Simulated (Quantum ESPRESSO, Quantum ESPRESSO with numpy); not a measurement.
# Band extrema and thermoelectric coefficients of RbBr, part 3 of 3

Aim: where do the bands of RbBr have their extrema, how heavy are electrons and holes, and what Seebeck coefficient follows?

Quantum ESPRESSO 7.5; DFT PBE, scalar-relativistic, plane waves, PseudoDojo norm-conserving pseudopotentials.

So far, gap on the ground-state mesh (eV): step 2 (a first look on a coarse mesh) 4.36; step 3 (ground state) 4.37.

The database entry behind the starting cell differs from later determinations by our own check (about 0.5 % short), so it need not match the best structure at ambient conditions.

### 5. Curvature at the band edges

The curvature is taken from levels at small steps around each extremum, in 13 directions and at two step lengths.

Contents of bands.in:

```
 &control
  verbosity = 'high'
    calculation='bands',
    prefix='x',
    outdir='./tmp',
    pseudo_dir='./pseudo',
 /
 &system
  nbnd = 16
    ibrav=0,
    nat=2,
    ntyp=2,
    ecutwfc=46.0,
    occupations='fixed',
 /
 &electrons
  diago_full_acc = .true.
  diago_thr_init = 1.0d-9
    conv_thr=1.0d-12,
    mixing_beta=0.7,
    electron_maxstep=100,
 /
ATOMIC_SPECIES
 Rb     85.4678  Rb.upf
 Br     79.9040  Br.upf
CELL_PARAMETERS angstrom
     0.000000000    3.427000000    3.427000000
     3.427000000    0.000000000    3.427000000
     3.427000000    3.427000000    0.000000000
ATOMIC_POSITIONS crystal
 Rb     0.000000000   0.000000000   0.000000000
 Br     0.500000000   0.500000000   0.500000000
K_POINTS crystal
 106
   0.000000000  0.000000000  0.000000000 1
   0.000000000  0.004363392  0.004363392 1
   0.004363392  0.000000000  0.004363392 1
   0.004363392  0.004363392  0.000000000 1
   0.003085384  0.003085384  0.006170768 1
  -0.003085384  0.003085384  0.000000000 1
   0.003085384  0.006170768  0.003085384 1
  -0.003085384  0.000000000  0.003085384 1
      [... 98 more points cut here ...]
```

Started as:

```bash
$ OMP_NUM_THREADS=1 mpirun -n 4 pw.x -nk 4 -in bands.in > bands.out
```

The log of the run:

```text
[banner, memory and clock lines left out]
Program PWSCF v.7.5

     Atomic positions and unit cell read from directory:
     ./tmp/x.save/

     Message from routine setup:
     using ibrav=0 with symmetry is DISCOURAGED, use correct ibrav instead

     G-vector sticks info

     bravais-lattice index     =            0
     lattice parameter (alat)  =       9.1586  a.u.
     unit-cell volume          =     543.2114 (a.u.)^3
     number of atoms/cell      =            2
     number of atomic types    =            2
     number of electrons       =        16.00
     number of Kohn-Sham states=           16
     kinetic-energy cutoff     =      46.0000  Ry
     charge density cutoff     =     184.0000  Ry
     Exchange-correlation= PBE
                           (   1   4   3   4   0   0   0)

     celldm(1)=   9.158576  celldm(2)=   0.000000  celldm(3)=   0.000000
     celldm(4)=   0.000000  celldm(5)=   0.000000  celldm(6)=   0.000000

     crystal axes: (cart. coord. in units of alat)
               a(1) = (   0.000000   0.707107   0.707107 )
               a(2) = (   0.707107   0.000000   0.707107 )
               a(3) = (   0.707107   0.707107   0.000000 )

     reciprocal axes: (cart. coord. in units 2 pi/alat)
               b(1) = ( -0.707107  0.707107  0.707107 )
               b(2) = (  0.707107 -0.707107  0.707107 )
               b(3) = (  0.707107  0.707107 -0.707107 )

     PseudoPot. # 1 for Rb read from file:
     ./pseudo/Rb.upf
     Pseudo is Norm-conserving + core correction, Zval =  9.0
     Using radial grid of 2296 points,  7 beta functions with:
                l(1) =   0
                l(2) =   0
                l(3) =   1
                l(4) =   1
                l(5) =   2
                l(6) =   2
                l(7) =   3

     PseudoPot. # 2 for Br read from file:
     ./pseudo/Br.upf
     Pseudo is Norm-conserving + core correction, Zval =  7.0
     Using radial grid of 1098 points,  6 beta functions with:
                l(1) =   0
                l(2) =   0
                l(3) =   1
                l(4) =   1
                l(5) =   2
                l(6) =   2

     atomic species   valence    mass     pseudopotential
     Rb                9.00    85.46780     Rb( 1.00)
     Br                7.00    79.90400     Br( 1.00)

     48 Sym. Ops., with inversion, found

   Cartesian axes

     site n.     atom                  positions (alat units)
         1        Rb     tau(   1) = (   0.0000000   0.0000000   0.0000000  )
         2        Br     tau(   2) = (   0.7071068   0.7071068   0.7071068  )

   Crystallographic axes

     site n.     atom                  positions (cryst. coord.)
         1        Rb     tau(   1) = (  0.0000000  0.0000000  0.0000000  )
         2        Br     tau(   2) = (  0.5000000  0.5000000  0.5000000  )

     number of k points=   106
                       cart. coord. in units 2pi/alat
        k(    1) = (   0.0000000   0.0000000   0.0000000), wk =   0.0188679
        k(    2) = (   0.0061708  -0.0000000   0.0000000), wk =   0.0188679
        k(    3) = (  -0.0000000   0.0061708   0.0000000), wk =   0.0188679
        k(    4) = (  -0.0000000  -0.0000000   0.0061708), wk =   0.0188679
        k(    5) = (   0.0043634   0.0043634   0.0000000), wk =   0.0188679
        k(    6) = (   0.0043634  -0.0043634   0.0000000), wk =   0.0188679
        [...]

                       cryst. coord.
        k(    1) = (   0.0000000   0.0000000   0.0000000), wk =   0.0188679
        k(    2) = (   0.0000000   0.0043634   0.0043634), wk =   0.0188679
        k(    3) = (   0.0043634   0.0000000   0.0043634), wk =   0.0188679
        k(    4) = (   0.0043634   0.0043634  -0.0000000), wk =   0.0188679
        k(    5) = (   0.0030854   0.0030854   0.0061708), wk =   0.0188679
        k(    6) = (  -0.0030854   0.0030854  -0.0000000), wk =   0.0188679
        [...]

     Dense  grid:    22995 G-vectors     FFT dimensions: (  40,  40,  40)

     Dynamical RAM for                 wfc:       0.70 MB

     Dynamical RAM for     wfc (w. buffer):       0.70 MB

     Dynamical RAM for           str. fact:       0.70 MB

     Dynamical RAM for           local pot:       0.00 MB

     Dynamical RAM for          nlocal pot:       1.88 MB

     Dynamical RAM for                qrad:       4.07 MB

     Dynamical RAM for          rho,v,vnew:       2.52 MB

     Dynamical RAM for           G-vectors:       1.49 MB

     Dynamical RAM for          h,s,v(r/c):       0.05 MB

     Dynamical RAM for          <psi|beta>:       0.01 MB

     Dynamical RAM for                 psi:       1.40 MB

     Dynamical RAM for                hpsi:       1.40 MB

     Dynamical RAM for      wfcinit/wfcrot:       1.40 MB

     The potential is recalculated from file :
     ./tmp/x.save/charge-density

     Starting wfcs are    9 randomized atomic wfcs +    7 random wfcs

     Band Structure Calculation
     Davidson diagonalization with overlap

     Computing kpt #:     1  of    27 on this pool

     Computing kpt #:     2  of    27 on this pool

     Computing kpt #:     3  of    27 on this pool

     Computing kpt #:     4  of    27 on this pool

     Computing kpt #:     5  of    27 on this pool
     c_bands:  1 eigenvalues not converged

     Computing kpt #:     6  of    27 on this pool

     Computing kpt #:     7  of    27 on this pool
     c_bands:  1 eigenvalues not converged

     Computing kpt #:     8  of    27 on this pool

     Computing kpt #:     9  of    27 on this pool
     c_bands:  1 eigenvalues not converged

     Computing kpt #:    10  of    27 on this pool

     Computing kpt #:    11  of    27 on this pool

     Computing kpt #:    12  of    27 on this pool

     Computing kpt #:    13  of    27 on this pool

     Computing kpt #:    14  of    27 on this pool

     Computing kpt #:    15  of    27 on this pool

     Computing kpt #:    16  of    27 on this pool

[...]
c_bands:  1 eigenvalues not converged

[...]
c_bands:  1 eigenvalues not converged

     Computing kpt #:    20  of    27 on this pool

     Computing kpt #:    21  of    27 on this pool

     Computing kpt #:    22  of    27 on this pool

     Computing kpt #:    23  of    27 on this pool

     Computing kpt #:    24  of    27 on this pool

     Computing kpt #:    25  of    27 on this pool

     Computing kpt #:    26  of    27 on this pool

     Computing kpt #:    27  of    27 on this pool

     ethr =  1.00E-09,  avg # of iterations = 85.4

     End of band structure calculation

          k = 0.0000 0.0000 0.0000 (  2837 PWs)   bands (ev):

   -23.1535 -10.9148  -7.2250  -7.2250  -7.2250   1.2674   1.2674   1.2674
     5.6329   8.5547   8.5547   8.5547   9.4438   9.4438  12.2329  17.1057

          k = 0.0062-0.0000 0.0000 (  2837 PWs)   bands (ev):

   -23.1535 -10.9148  -7.2250  -7.2250  -7.2249   1.2669   1.2673   1.2673
     5.6336   8.5541   8.5552   8.5552   9.4440   9.4444  12.2339  17.0957

          k =-0.0000 0.0062 0.0000 (  2837 PWs)   bands (ev):

   -23.1535 -10.9148  -7.2250  -7.2250  -7.2249   1.2669   1.2673   1.2673
     5.6336   8.5541   8.5552   8.5552   9.4440   9.4444  12.2339  17.0957

          k =-0.0000-0.0000 0.0062 (  2837 PWs)   bands (ev):

   -23.1535 -10.9148  -7.2250  -7.2250  -7.2249   1.2669   1.2673   1.2673
     5.6336   8.5541   8.5552   8.5552   9.4440   9.4444  12.2339  17.0957

     [... levels at further points cut ...]
          k = 0.0134-0.0134-0.0134 (  2819 PWs)   bands (ev):

   -23.1535 -10.9149  -7.2250  -7.2250  -7.2248   1.2627   1.2660   1.2660
     5.6421   8.5517   8.5590   8.5590   9.4492   9.4492  12.2473  16.9735

     XML data file, pseudopotentials, collected wavefunctions
```

It took 11 s on 4 MPI ranks of Intel Xeon Platinum 8559C (Emerald Rapids), shared host; peak memory 0.08 GiB; 44 s of CPU time.

This step gave:

```yaml
gap: 4.365 eV
least_direct_gap_at_the_extrema: 4.365 eV
```

Principal masses from central differences at 0.008 and 0.03 1/Å; none where several bands meet, where no mass tensor could be fitted or where the gap at the point is too small for a parabola; 0.04 and 0.08 1/Å away from Γ, extrapolated to zero step, since the plane-wave count jumps with k. Band extrema:

```tsv
band	point	k1	k2	k3	valleys in the zone	degeneracy	E - E_VBM (eV)	direct gap there (eV)	m1 (m_e)	m2 (m_e)	m3 (m_e)	DOS mass of one valley (m_e)	conductivity mass (m_e)	non-parabolicity (1/eV)
conduction	Γ	0	0	0	1	1	4.365	4.365	0.372	0.372	0.372	0.372	0.372	-
valence	Γ	0	0	0	1	3	0	4.365	-	-	-	-	-	-
```

Cartesian directions of the cell. Directional masses, by row:

```tsv
band	point	branch from the edge	offset from the edge (eV)	m along 100 (m_e)	m along 010 (m_e)	m along 001 (m_e)	m along 110 (m_e)	m along 101 (m_e)	m along 011 (m_e)	m along 111 (m_e)
conduction	Γ	1	0	0.372	0.372	0.372	0.372	0.372	0.372	0.372
valence	Γ	1	0	5.36	5.36	5.36	5.35	5.35	5.35	2.52
valence	Γ	2	0	5.36	5.36	5.36	2	2	2	2.52
valence	Γ	3	0	0.556	0.556	0.556	0.676	0.676	0.676	0.727
```

The band alignment (eV, zero at the valence-band maximum):

```tsv
	energy (eV)
conduction Γ	4.37
valence Γ	0.00
valence Γ	0.00
valence Γ	0.00
```

The refined gap is 4.365 eV, within a few meV of the value on the ground-state mesh. The valence top is threefold here, which spin–orbit coupling would split.

### 6. Boltzmann transport at constant relaxation time

Boltzmann transport with one relaxation time: doping only moves the chemical potential, and τ drops out of the Seebeck and Hall coefficients.

This step: DFT PBE, scalar-relativistic, plane waves, PseudoDojo norm-conserving pseudopotentials (Quantum ESPRESSO with numpy post-processing).

This step gave:

* hole density-of-states mass at 300 K: 6.77 m_e, all valleys
* electron density-of-states mass at 300 K: 0.378 m_e, all valleys; rough where light
* gap used: 4.365 eV

Rigid bands, constant relaxation time; rows that the mesh does not resolve are left out; x, y and z agree. Transport, by row, the first 40 of 48 rows:

```tsv
T (K)	doping (cm^-3, + holes)	mu - E_VBM (eV)	S x (uV/K)	sigma/tau x (1/(Ω m s))	kappa_e/tau x (W/(m K s))	S² sigma/tau x (W/(m K² s))	R_H, B along z (cm³/C)	Lorenz number (1e-8 V²/K²)	conductivity mass (m_e)	minority/majority carriers	mean S with tau ~ 1/DOS (uV/K)
300	-1.00e21	5.17	-13	5.23e19	3.81e14	8.83e9	-0.00616	2.43	0.539	6.10e-88	-4.2
300	-3.00e20	4.762	-26.9	1.88e19	1.36e14	1.36e10	-0.0207	2.41	0.451	1.50e-80	-14
300	-1.00e20	4.563	-52.6	6.86e18	4.77e13	1.90e10	-0.0623	2.32	0.411	9.60e-77	-32.3
300	-3.00e19	4.451	-107.7	2.15e18	1.37e13	2.50e10	-0.208	2.12	0.393	2.50e-74	-77
300	-1.00e19	4.394	-181.4	7.28e17	4.29e12	2.40e10	-0.624	1.96	0.387	6.60e-73	-144.8
300	-3.00e18	4.353	-276.5	2.20e17	1.24e12	1.68e10	-2.08	1.89	0.385	1.10e-71	-235.1
300	-1.00e18	4.322	-368.4	7.34e16	4.10e11	9.96e9	-6.23	1.86	0.384	1.10e-70	-325.2
300	-1.00e17	4.261	-565.6	7.34e15	4.07e10	2.35e9	-62.3	1.85	0.384	1.20e-68	-521.5
300	1.00e17	0.217	942.6	9.46e14	5.32e9	8.41e8	68.7	1.87	2.98	1.20e-68	879.6
300	1.00e18	0.1575	744.2	9.46e15	5.32e10	5.24e9	6.87	1.87	2.98	1.20e-70	681.2
300	3.00e18	0.129	649.6	2.84e16	1.59e11	1.20e10	2.29	1.87	2.98	1.30e-71	586.6
300	1.00e19	0.0978	546	9.45e16	5.32e11	2.82e10	0.687	1.87	2.98	1.20e-72	483
300	3.00e19	0.069	451.8	2.83e17	1.60e12	5.78e10	0.229	1.88	2.98	1.30e-73	388.8
300	1.00e20	0.0366	349.5	9.40e17	5.34e12	1.15e11	0.0686	1.89	3	1.10e-74	286.8
300	3.00e20	0.0047	259	2.78e18	1.61e13	1.87e11	0.0229	1.93	3.04	1.10e-75	196.6
300	1.00e21	-0.0376	169.2	8.87e18	5.41e13	2.54e11	0.00691	2.03	3.18	6.30e-77	106.3
600	-1.00e21	5.166	-26.2	5.20e19	7.53e14	3.56e10	-0.00617	2.41	0.541	6.50e-44	-8.7
600	-3.00e20	4.756	-53.4	1.86e19	2.59e14	5.31e10	-0.0208	2.32	0.454	6.10e-40	-28.3
600	-1.00e20	4.552	-99.9	6.74e18	8.65e13	6.73e10	-0.0624	2.14	0.418	9.40e-38	-65.7
600	-3.00e19	4.426	-178.2	2.10e18	2.47e13	6.68e10	-0.208	1.96	0.402	3.60e-36	-137.3
600	-1.00e19	4.349	-264.1	7.09e17	7.99e12	4.94e10	-0.624	1.88	0.398	4.80e-35	-220.2
600	-3.00e18	4.279	-364.6	2.14e17	2.37e12	2.84e10	-2.08	1.85	0.396	6.10e-34	-319.2
600	-1.00e18	4.221	-458.3	7.13e16	7.85e11	1.50e10	-6.24	1.84	0.395	5.80e-33	-412.4
600	-1.00e17	4.1	-656.3	7.13e15	7.84e10	3.07e9	-62.4	1.83	0.395	5.90e-31	-610.2
600	1.00e17	0.5013	1043	7.33e14	6.20e9	7.98e8	77.4	1.41	3.84	5.90e-31	973
600	1.00e18	0.3822	844.9	7.33e15	6.20e10	5.23e9	7.74	1.41	3.85	5.90e-33	774.6
600	3.00e18	0.3254	750.2	2.20e16	1.86e11	1.24e10	2.58	1.41	3.85	6.50e-34	679.9
600	1.00e19	0.2631	646.5	7.32e16	6.19e11	3.06e10	0.774	1.41	3.85	5.90e-35	576.2
600	3.00e19	0.2061	552	2.20e17	1.86e12	6.69e10	0.258	1.41	3.85	6.50e-36	481.7
600	1.00e20	0.1432	448.7	7.29e17	6.17e12	1.47e11	0.0775	1.41	3.86	5.80e-37	378.5
600	3.00e20	0.0847	355.3	2.17e18	1.83e13	2.74e11	0.0259	1.41	3.9	6.20e-38	285.5
600	1.00e21	0.0168	255.9	6.99e18	5.87e13	4.58e11	0.00788	1.4	4.03	5.00e-39	187.1
900	-1.00e21	5.16	-39.4	5.17e19	1.11e15	8.04e10	-0.00618	2.38	0.545	4.60e-29	-12.9
900	-3.00e20	4.745	-78.4	1.84e19	3.66e14	1.13e11	-0.0208	2.21	0.46	3.20e-26	-43.8
900	-1.00e20	4.532	-138.5	6.60e18	1.21e14	1.27e11	-0.0625	2.03	0.427	1.50e-24	-96.4
900	-3.00e19	4.386	-226.3	2.04e18	3.50e13	1.05e11	-0.208	1.9	0.414	3.30e-23	-179.9
900	-1.00e19	4.284	-315.9	6.88e17	1.15e13	6.86e10	-0.625	1.85	0.41	3.70e-22	-267.8
900	-3.00e18	4.185	-417.8	2.07e17	3.42e12	3.61e10	-2.08	1.84	0.408	4.40e-21	-369
900	-1.00e18	4.098	-511.9	6.91e16	1.14e12	1.81e10	-6.25	1.83	0.408	4.00e-20	-462.9
900	-1.00e17	3.919	-710.1	6.91e15	1.14e11	3.49e9	-62.5	1.83	0.408	4.10e-18	-661
```

Mean of the diagonal. The Seebeck coefficient by p-type doping:

```tsv
p-type doping (cm^-3)	300 K (μV/K)	600 K (μV/K)	900 K (μV/K)
1.0e17	943	1043	1087
1.0e18	744	845	889
3.0e18	650	750	794
1.0e19	546	646	690
3.0e19	452	552	596
1.0e20	350	449	492
3.0e20	259	355	398
1.0e21	169	256	296
```

The density of states has structure finer than the step of the table below, so its rows give means over 0.2 eV, whole bins alone (the curve runs from -1.5 to 5.86 eV). Peaks (eV: height): -0.66: 5.78, -0.34: 28.6.

Table of density of states by energy, zero at the valence-band maximum; means over each step:

energy (eV), density of states (states/eV/cell) and a bar:
```
     -1.2        0.0 
     -1.0        0.4 #
     -0.8        3.4 ##########
     -0.6        4.7 #############
     -0.4        9.8 ############################
     -0.2       10.5 ##############################
      0.0        1.2 ###
      0.2        0.0 
      0.4        0.0 
      0.6        0.0 
      0.8        0.0 
      1.0        0.0 
      1.2        0.0 
      1.4        0.0 
      1.6        0.0 
      1.8        0.0 
      2.0        0.0 
      2.2        0.0 
      2.4        0.0 
      2.6        0.0 
      2.8        0.0 
      3.0        0.0 
      3.2        0.0 
      3.4        0.0 
      3.6        0.0 
      3.8        0.0 
      4.0        0.0 
      4.2        0.0 
      4.4        0.0 
      4.6        0.1 
      4.8        0.1 
      5.0        0.1 
      5.2        0.2 #
      5.4        0.2 #
      5.6        0.4 #
```

Settings: bands on 16×16×16 points, 940 star functions (5 a point), sums on 99×99×99; no shift of the gap.

The thermal density-of-states mass of electrons, 0.38 mₑ, agrees with 0.37 mₑ from the curvature and the valley count.

### 7. Summary of results

| Quantity | Value |
| --- | --- |
| gap | 4.365 eV, direct |
| valence-band maximum | Γ |
| conduction-band minimum | Γ |
| electron masses (mₑ) | 0.372, 0.372, 0.372 |
| hole masses along [100], from the top branch down (mₑ) | 5.36, 5.36, 0.556 |
| hole masses along [111], from the top branch down (mₑ) | 2.52, 2.52, 0.727 |
| Seebeck coefficient at 300 K, n-type 1e19 cm⁻³ (x, y, z) | -181, -181, -181 µV/K |
| Seebeck coefficient at 300 K, p-type 1e19 cm⁻³ (x, y, z) | 546, 546, 546 µV/K |

What this shows: RbBr has a direct gap of 4.37 eV at this level, from Γ to Γ, with conductivity masses of 0.37 mₑ (from the curvature) for electrons and 3.0 mₑ (thermal average) for holes. The conduction valley is nearly isotropic. The valence top is 3-fold degenerate, so holes have several branches whose masses depend on direction. Spin–orbit coupling, left out here, would split a branch off, which lowers the hole density of states and the p-type Seebeck coefficient. At 1e20 cm⁻³ and 300 K the power factor over τ is larger for holes, by a factor of 6.1; equal relaxation times are assumed, which favours heavy bands. Between 1e17 and 1e18 cm⁻³ the Seebeck coefficient of holes falls by 198 µV/K, the (k/e) ln 10 = 198 µV/K a decade of a non-degenerate gas. Holes in wide-gap halides tend to trap themselves and hop, and such crystals are hard to dope, so the p-type rows are formal. Semilocal functionals usually give gaps that are too small, and light masses that are too light along with them. Spin–orbit coupling is left out, which can shift and split bands of the heavier elements.

[Launcher and loader lines and one remark on files are left out of these logs.]

[Logs are printed without paths, hosts, clocks, repeated set-up lines and the standing remarks that a program may print on its own settings, such as how far it seeks lower states.]

[Hosts, paths, dates, database ids (printed as entryN), source tags and the programs' standing remarks are cut or masked in the printed files.]
